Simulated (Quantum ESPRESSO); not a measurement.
# AlN: electronic free energy of the static lattice less the lowest against volume, fitted and tested on a withheld row

System: AlN, 1 Al and 1 N in the cell, space group F-43m. From the study “AlN (F-43m): from Born charge to LO-TO splitting”.

Method: DFT PBE, scalar-relativistic, plane waves, PseudoDojo norm-conserving pseudopotentials (Quantum ESPRESSO 7.5). Settings shared by all rows: cutoff 92 Ry, 12×12×12 k-mesh, fixed occupations, SCF threshold 1.00e-12 Ry.

Each row is one run; the cell is scaled evenly and the fractional positions agree within 0.0002.

The table, with one value held back (times on 4 MPI ranks of Arm Neoverse V2, shared host):

| volume (Å³/atom) | electronic free energy of the static lattice less the lowest (meV/atom) | time |
| --- | --- | --- |
| 10.011 | 25.67 | 6.3 s |
| 10.331 | ? | 6.7 s |
| 10.65 | 0.00 | 6.4 s |
| 10.97 | 5.45 | 8.2 s |
| 11.29 | 20.87 | 8.2 s |

**Question.** What electronic free energy of the static lattice less the lowest should the row at volume = 10.331 Å³/atom hold? Fit a suitable law to the other rows.

**Law.** Energy against volume follows the Birch–Murnaghan form, which is a polynomial in the Eulerian strain: second order (which fixes B′ at 4), a parabola in t = (V/10.65)^(−2/3) − 1. In symbols, E = c0 + c1 t + c2 t², with electronic free energy of the static lattice less the lowest in meV/atom.

**Fit.** Least squares on 4 rows gives c0 = 0.0011056, c1 = 2.8094 and c2 = 14406.8.

```
volume (Å³/atom)          t  computed     fit  computed − fit
          10.011   0.042113     25.67  25.670           0.000
           10.65          0      0.00   0.001          -0.001
           10.97  -0.019543      5.45   5.448           0.002
           11.29  -0.038158     20.87  20.871          -0.001
```

The slope vanishes at t = -9.75e-5, so the minimum lies at V = 10.65 × (1 + t)^(−3/2) = 10.65 Å³/atom. There B = V d²E/dV² = (4/9)(1 + t)² (d²E/dt²) / V = 193 GPa.

**Prediction.** At volume = 10.331 Å³/atom, t = 0.020481, so the law predicts 6.102 meV/atom. The computed value is 6.12 meV/atom, 0.018 above the prediction. The row lies between fitted rows, so this is an interpolation.

[Host names and launcher messages were left out of these logs when they were recorded.]

[Logs are printed without paths, hosts, clocks, repeated set-up lines and the standing remarks that a program may print on its own settings, such as how far it seeks lower states.]

[Hosts, paths, dates, database ids (printed as entryN), source tags and the programs' standing remarks are cut or masked in the printed files.]
